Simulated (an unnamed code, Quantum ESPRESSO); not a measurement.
# LiAl3 (Pm-3m): zone-centre phonons, part 2 of 3

Wanted: the vibrations of LiAl3 (Pm-3m) at Γ, by two programs.

Quantum ESPRESSO 7.5; DFT LDA, scalar-relativistic, plane waves, JTH PAW pseudopotentials.

So far. Step 2 (A first look): No gap opens on this mesh, so smearing is kept; the start stands at -1.6 GPa. Step 4 (Self-consistent run for the response): The cell stands at -0.01 GPa, close enough for phonons. The relaxed cell has a = 3.961 Å (conventional setting).

### 5. Linear response at Γ

At q = 0 one unit cell holds all displacements; symmetry groups them into irreducible representations that are solved one by one. With smeared occupations no response to a homogeneous field can be asked.

Input file ph.in:

```
phonons
 &inputph
    prefix='x',
    outdir='./tmp',
    fildyn='g.dyn',
    tr2_ph=1.0d-18,
    alpha_mix(1)=0.4,
    nmix_ph=8,
 /
0.000000000 0.000000000 0.000000000
```

Launch:

```bash
> OMP_NUM_THREADS=1 mpirun -n 4 ph.x -nk 4 -in ph.in > ph.out
```

Output:

```text
[banners, grids, parts of the stress and lines that vanish by symmetry left out]
[banner, memory and clock lines left out]
Program PHONON v.7.5

     ./tmp/x.save/

     file Li.upf: wavefunction(s)  1S 2S 0S 2P 0P renormalized
     file Al.upf: wavefunction(s)  3S 0S 3P 0P renormalized

     IMPORTANT: XC functional enforced from input :
     Exchange-correlation= PW
                           (   1   4   0   0   0   0   0)
     Any further DFT definition will be discarded
     Please, verify this is what you really want

     G-vector sticks info

     negative rho (up, down):  4.000E-03 0.000E+00
     Reading collected, re-writing distributed wavefunctions in ./tmp/

     Number and degeneracy of irreps per q-point
       N         xq(1)         xq(2)         xq(3)   N irreps
       1   0.000000000   0.000000000   0.000000000       4
        3   3   3   3

     Calculation of q =    0.0000000   0.0000000   0.0000000

     phonons

     bravais-lattice index     =            0
     lattice parameter (alat)  =       7.4846  a.u.
     unit-cell volume          =     419.2735 (a.u.)^3
     number of atoms/cell      =            4
     number of atomic types    =            2
     kinetic-energy cut-off    =      50.0000  Ry
     charge density cut-off    =     250.0000  Ry
     convergence threshold     =      1.0E-18
     beta                      =       0.4000
     number of iterations used =            8
     Exchange-correlation= PW
                           (   1   4   0   0   0   0   0)

     celldm(1)=    7.48455  celldm(2)=    0.00000  celldm(3)=    0.00000
     celldm(4)=    0.00000  celldm(5)=    0.00000  celldm(6)=    0.00000

     crystal axes: (cart. coord. in units of alat)
               a(1) = (  1.0000  0.0000  0.0000 )
               a(2) = (  0.0000  1.0000  0.0000 )
               a(3) = (  0.0000  0.0000  1.0000 )

     reciprocal axes: (cart. coord. in units 2 pi/alat)
               b(1) = (  1.0000  0.0000  0.0000 )
               b(2) = (  0.0000  1.0000  0.0000 )
               b(3) = (  0.0000  0.0000  1.0000 )

     Atoms inside the unit cell:

     Cartesian axes

     site n.  atom      mass           positions (alat units)
        1  Li      6.9400   tau(    1) = (    0.00000    0.00000    0.00000  )
        2  Al     26.9815   tau(    2) = (    0.50000    0.50000    0.00000  )
        3  Al     26.9815   tau(    3) = (    0.50000    0.00000    0.50000  )
        4  Al     26.9815   tau(    4) = (    0.00000    0.50000    0.50000  )

     Computing dynamical matrix for
                    q = (   0.0000000   0.0000000   0.0000000 )

     49 Sym.Ops. (with q -> -q+G )

     G cutoff =  354.7414  (  28017 G-vectors)     FFT grid: ( 40, 40, 40)
     G cutoff =  283.7931  (  20005 G-vectors)  smooth grid: ( 36, 36, 36)

     number of k points=    35  Marzari-Vanderbilt smearing, width (Ry)=  0.0200
                       cart. coord. in units 2pi/alat
        k(    1) = (   0.0000000   0.0000000   0.0000000), wk =   0.0039062
        k(    2) = (   0.0000000   0.0000000   0.1250000), wk =   0.0234375
        k(    3) = (   0.0000000   0.0000000   0.2500000), wk =   0.0234375
        [... further k-points left out ...]

     PseudoPot. # 1 for Li read from file:
     ./pseudo/Li.upf
     Pseudo is Projector augmented-wave + core cor, Zval =  3.0
     Shape of augmentation charge: BESSEL
     Using radial grid of  865 points,  5 beta functions with:
                l(1) =   0
                l(2) =   0
                l(3) =   0
                l(4) =   1
                l(5) =   1
     Q(r) pseudized with 0 coefficients

     PseudoPot. # 2 for Al read from file:
     ./pseudo/Al.upf
     Pseudo is Projector augmented-wave + core cor, Zval =  3.0
     Shape of augmentation charge: SINC**2
     Using radial grid of  982 points,  4 beta functions with:
                l(1) =   0
                l(2) =   0
                l(3) =   1
                l(4) =   1
     Q(r) pseudized with 0 coefficients

     Mode symmetry, O_h (m-3m)  point group:

     Atomic displacements:
     There are    4 irreducible representations

     Representation     1      3 modes -  To be done

     Representation     2      3 modes -  To be done

     Representation     3      3 modes -  To be done

     Representation     4      3 modes -  To be done

     Alpha used in Ewald sum =   2.5000

     negative rho (up, down):  4.000E-03 0.000E+00

     Representation #   1 modes #   1   2   3

     Self-consistent Calculation
      thresh= 1.000E-02 alpha_mix =  0.400 |ddv_scf|^2 =  3.211E-08
      thresh= 1.792E-05 alpha_mix =  0.400 |ddv_scf|^2 =  3.953E-10
      thresh= 1.988E-06 alpha_mix =  0.400 |ddv_scf|^2 =  5.938E-11
      thresh= 7.706E-07 alpha_mix =  0.400 |ddv_scf|^2 =  1.928E-13
      thresh= 4.391E-08 alpha_mix =  0.400 |ddv_scf|^2 =  1.608E-14
      thresh= 1.268E-08 alpha_mix =  0.400 |ddv_scf|^2 =  8.869E-16
      thresh= 2.978E-09 alpha_mix =  0.400 |ddv_scf|^2 =  8.161E-18
      thresh= 2.857E-10 alpha_mix =  0.400 |ddv_scf|^2 =  4.119E-19

     End of self-consistent calculation

     Convergence has been achieved

     Representation #   2 modes #   4   5   6

     Self-consistent Calculation
      thresh= 1.000E-02 alpha_mix =  0.400 |ddv_scf|^2 =  2.915E-08
      thresh= 1.707E-05 alpha_mix =  0.400 |ddv_scf|^2 =  4.694E-10
      thresh= 2.167E-06 alpha_mix =  0.400 |ddv_scf|^2 =  7.528E-11
      thresh= 8.677E-07 alpha_mix =  0.400 |ddv_scf|^2 =  3.743E-13
      thresh= 6.118E-08 alpha_mix =  0.400 |ddv_scf|^2 =  2.137E-14
      thresh= 1.462E-08 alpha_mix =  0.400 |ddv_scf|^2 =  7.768E-16
[...]
End of self-consistent calculation

     Convergence has been achieved

     Representation #   3 modes #   7   8   9

     Self-consistent Calculation
[...]
End of self-consistent calculation

     Convergence has been achieved

     Representation #   4 modes #  10  11  12

     Self-consistent Calculation
[...]
thresh= 2.190E-06 alpha_mix =  0.400 |ddv_scf|^2 =  1.649E-10
      thresh= 1.284E-06 alpha_mix =  0.400 |ddv_scf|^2 =  3.371E-12
      thresh= 1.836E-07 alpha_mix =  0.400 |ddv_scf|^2 =  5.572E-12
      thresh= 2.360E-07 alpha_mix =  0.400 |ddv_scf|^2 =  1.204E-14
      thresh= 1.097E-08 alpha_mix =  0.400 |ddv_scf|^2 =  8.314E-16
      thresh= 2.883E-09 alpha_mix =  0.400 |ddv_scf|^2 =  3.168E-18
      thresh= 1.780E-10 alpha_mix =  0.400 |ddv_scf|^2 =  2.851E-19

     End of self-consistent calculation

     Convergence has been achieved

     Number of q in the star =    1
     List of q in the star:
          1   0.000000000   0.000000000   0.000000000

     Diagonalizing the dynamical matrix

     q = (    0.000000000   0.000000000   0.000000000 )

 **************************************************************************
     freq (    1) =       0.102481 [THz] =       3.418393 [cm-1]
     freq (    2) =       0.102481 [THz] =       3.418393 [cm-1]
     freq (    3) =       0.102481 [THz] =       3.418393 [cm-1]
     freq (    4) =       6.494345 [THz] =     216.628033 [cm-1]
     freq (    5) =       6.494345 [THz] =     216.628033 [cm-1]
     freq (    6) =       6.494345 [THz] =     216.628033 [cm-1]
     freq (    7) =       7.992822 [THz] =     266.611831 [cm-1]
     freq (    8) =       7.992822 [THz] =     266.611831 [cm-1]
     freq (    9) =       7.992822 [THz] =     266.611831 [cm-1]
     freq (   10) =      10.968888 [THz] =     365.882707 [cm-1]
     freq (   11) =      10.968888 [THz] =     365.882707 [cm-1]
     freq (   12) =      10.968888 [THz] =     365.882707 [cm-1]
 **************************************************************************

     Mode symmetry, O_h (m-3m)  point group:

     freq (   1-   3) =          3.4  [cm-1]   --> T_1u G_15  G_4- I
     freq (   4-   6) =        216.6  [cm-1]   --> T_2u G_25  G_5-
     freq (   7-   9) =        266.6  [cm-1]   --> T_1u G_15  G_4- I
     freq (  10-  12) =        365.9  [cm-1]   --> T_1u G_15  G_4- I
```

Numbers from this step:

| Property | Result |
| --- | --- |
| largest acoustic frequency at the zone centre before the sum rule | 3.42 cm⁻¹ |
| highest optical zone-centre mode (no LO-TO term) | 365.9 cm⁻¹ |
| lowest optical zone-centre mode | 216.6 cm⁻¹ |

The acoustic modes at Γ come out as far as 3.4 cm⁻¹ from zero, where they should vanish, a small numerical error.

### 6. Zone-centre analysis

A rigid shift of the crystal must cost nothing, but grids and finite bases break this; the acoustic sum rule is imposed before the matrix is diagonalised again.

Input file dynmat.in:

```
 &input
    fildyn='g.dyn',
    asr='simple',
    fileig='dynmat.eig',
 /
```

Launch:

```bash
> dynmat.x -in dynmat.in > dynmat.out
```

Output:

```text
[banner, memory and clock lines left out]
Program DYNMAT v.7.5

     Reading Dynamical Matrix from file g.dyn
     ...Force constants read
     ...epsilon and Z* not read (not found on file)
     A direction for q was not specified:TO-LO splitting will be absent

     Polarizability (A^3 units)
     multiply by 1.000000 for Clausius-Mossotti correction
         0.000000    0.000000    0.000000
         0.000000    0.000000    0.000000
         0.000000    0.000000    0.000000

     IR activities are in (D/A)^2/amu units

# mode   [cm-1]    [THz]      IR
    1     -0.00   -0.0000    0.0000
    2     -0.00   -0.0000    0.0000
    3      0.00    0.0000    0.0000
    4    216.62    6.4942    0.0000
    5    216.62    6.4942    0.0000
    6    216.62    6.4942    0.0000
    7    266.58    7.9920    0.0000
    8    266.58    7.9920    0.0000
    9    266.58    7.9920    0.0000
   10    365.75   10.9648    0.0000
   11    365.75   10.9648    0.0000
   12    365.75   10.9648    0.0000

[end of the log left out, with the tail of the file of modes that dynmat.x writes under the same name]
```

This step gave:

| Item | Value |
| --- | --- |
| highest optical zone-centre mode (no LO-TO term) | 365.8 cm⁻¹ |

Unit eigenvectors of the mass-weighted matrix after the sum rule; no LO-TO term. The modes at Γ (shares of kinetic energy by element, %):

```csv
mode,frequency (cm⁻¹),symmetry,Li %,Al %
1,0.0,acoustic,8,92
2,0.0,acoustic,8,92
3,0.0,acoustic,8,92
4,216.6,T2u,0,100
5,216.6,T2u,0,100
6,216.6,T2u,0,100
7,266.6,T1u,11,89
8,266.6,T1u,11,89
9,266.6,T1u,11,89
10,365.8,T1u,81,19
11,365.8,T1u,81,19
12,365.8,T1u,81,19
```

Displacements in mode 5 (216.6 cm⁻¹), the largest set to 1:
```
Li1  0.00  0.00  0.00
Al2  0.00  0.00  0.00
Al3  0.00  0.00  1.00
Al4  0.00  0.00 -1.00
```

Displacements in mode 10 (365.8 cm⁻¹), the largest set to 1:
```
Li1  0.00  0.00  1.00
Al2  0.00  0.00  0.07
Al3  0.00  0.00 -0.16
Al4  0.00  0.00 -0.16
```

The rule moves no optical mode by more than 0.2 cm⁻¹.

### 7. Sum rules set otherwise: a sum rule for molecules or wires on a crystal

This rule also removes rotations, which suits wires and not a crystal; it is tried to see the harm.

Input file dynmat.in:

```
 &input
    fildyn='g.dyn',
    asr='one-dim',
    fileig='dynmat.eig',
 /
```

Launch:

```bash
> dynmat.x -in dynmat.in > dynmat.out
```

Output:

```text
[banner, memory and clock lines left out]
Program DYNMAT v.7.5

     Reading Dynamical Matrix from file g.dyn
     ...Force constants read
     ...epsilon and Z* not read (not found on file)
asr rotation axis in 1D system=    3
     Acoustic Sum Rule: || Z*(ASR) - Z*(orig)|| =    0.000000E+00
     Acoustic Sum Rule: ||dyn(ASR) - dyn(orig)||=    9.576746E-02
     A direction for q was not specified:TO-LO splitting will be absent

     Polarizability (A^3 units)
     multiply by 1.000000 for Clausius-Mossotti correction
         0.000000    0.000000    0.000000
         0.000000    0.000000    0.000000
         0.000000    0.000000    0.000000

     IR activities are in (D/A)^2/amu units

# mode   [cm-1]    [THz]      IR
    1     -0.00   -0.0000    0.0000
    2     -0.00   -0.0000    0.0000
    3      0.00    0.0000    0.0000
    4      0.00    0.0000    0.0000
    5    216.63    6.4943    0.0000
    6    216.63    6.4943    0.0000
    7    246.23    7.3817    0.0000
    8    266.60    7.9926    0.0000
    9    266.60    7.9926    0.0000
   10    364.22   10.9191    0.0000
   11    365.84   10.9676    0.0000
   12    365.84   10.9676    0.0000

[end of the log left out, with the tail of the file of modes that dynmat.x writes under the same name]
```

The program raised no error, yet the settings are not those of a careful run.

The fault: a sum rule for molecules or wires on a crystal; 1 optical mode is projected out to zero frequency, as if it were a rotation.

For a crystal the rule has to be 'simple' or 'crystal'.

Zone-centre frequencies as printed; negative means imaginary. Modes:

```csv
mode,frequency (cm⁻¹)
1,0
2,0
3,0
4,0
5,216.6
6,216.6
7,246.2
8,266.6
9,266.6
10,364.2
11,365.8
12,365.8
```

### 8. Sum rules set otherwise (asr crystal)

The rule can be imposed in more than one way; the choices should agree where the raw error is small.

Input file dynmat.in:

```
 &input
    fildyn='g.dyn',
    asr='crystal',
    fileig='dynmat.eig',
 /
```

Launch:

```bash
> dynmat.x -in dynmat.in > dynmat.out
```

Output:

```text
[banner, memory and clock lines left out]
Program DYNMAT v.7.5

     Reading Dynamical Matrix from file g.dyn
     ...Force constants read
     ...epsilon and Z* not read (not found on file)
     Acoustic Sum Rule: || Z*(ASR) - Z*(orig)|| =    0.000000E+00
     Acoustic Sum Rule: ||dyn(ASR) - dyn(orig)||=    7.148428E-05
     A direction for q was not specified:TO-LO splitting will be absent

     Polarizability (A^3 units)
     multiply by 1.000000 for Clausius-Mossotti correction
         0.000000    0.000000    0.000000
         0.000000    0.000000    0.000000
         0.000000    0.000000    0.000000

     IR activities are in (D/A)^2/amu units

# mode   [cm-1]    [THz]      IR
    1     -0.00   -0.0000    0.0000
    2      0.00    0.0000    0.0000
    3      0.00    0.0000    0.0000
    4    216.63    6.4943    0.0000
    5    216.63    6.4943    0.0000
    6    216.63    6.4943    0.0000
    7    266.60    7.9926    0.0000
    8    266.60    7.9926    0.0000
    9    266.60    7.9926    0.0000
   10    365.84   10.9676    0.0000
   11    365.84   10.9676    0.0000
   12    365.84   10.9676    0.0000

[end of the log left out, with the tail of the file of modes that dynmat.x writes under the same name]
```

Zone-centre frequencies as printed; negative means imaginary. Modes:

```csv
mode,frequency (cm⁻¹)
1,0
2,0
3,0
4,216.6
5,216.6
6,216.6
7,266.6
8,266.6
9,266.6
10,365.8
11,365.8
12,365.8
```

Against the first rule no mode moves by more than 0.1 cm⁻¹.

(Continued in part 3 of 3.)

[Host names and launcher messages were left out of these logs when they were recorded.]

[Logs are printed without paths, hosts, clocks, repeated set-up lines and the standing remarks that a program may print on its own settings, such as how far it seeks lower states.]

[Hosts, paths, dates, database ids (printed as entryN), source tags and the programs' standing remarks are cut or masked in the printed files.]
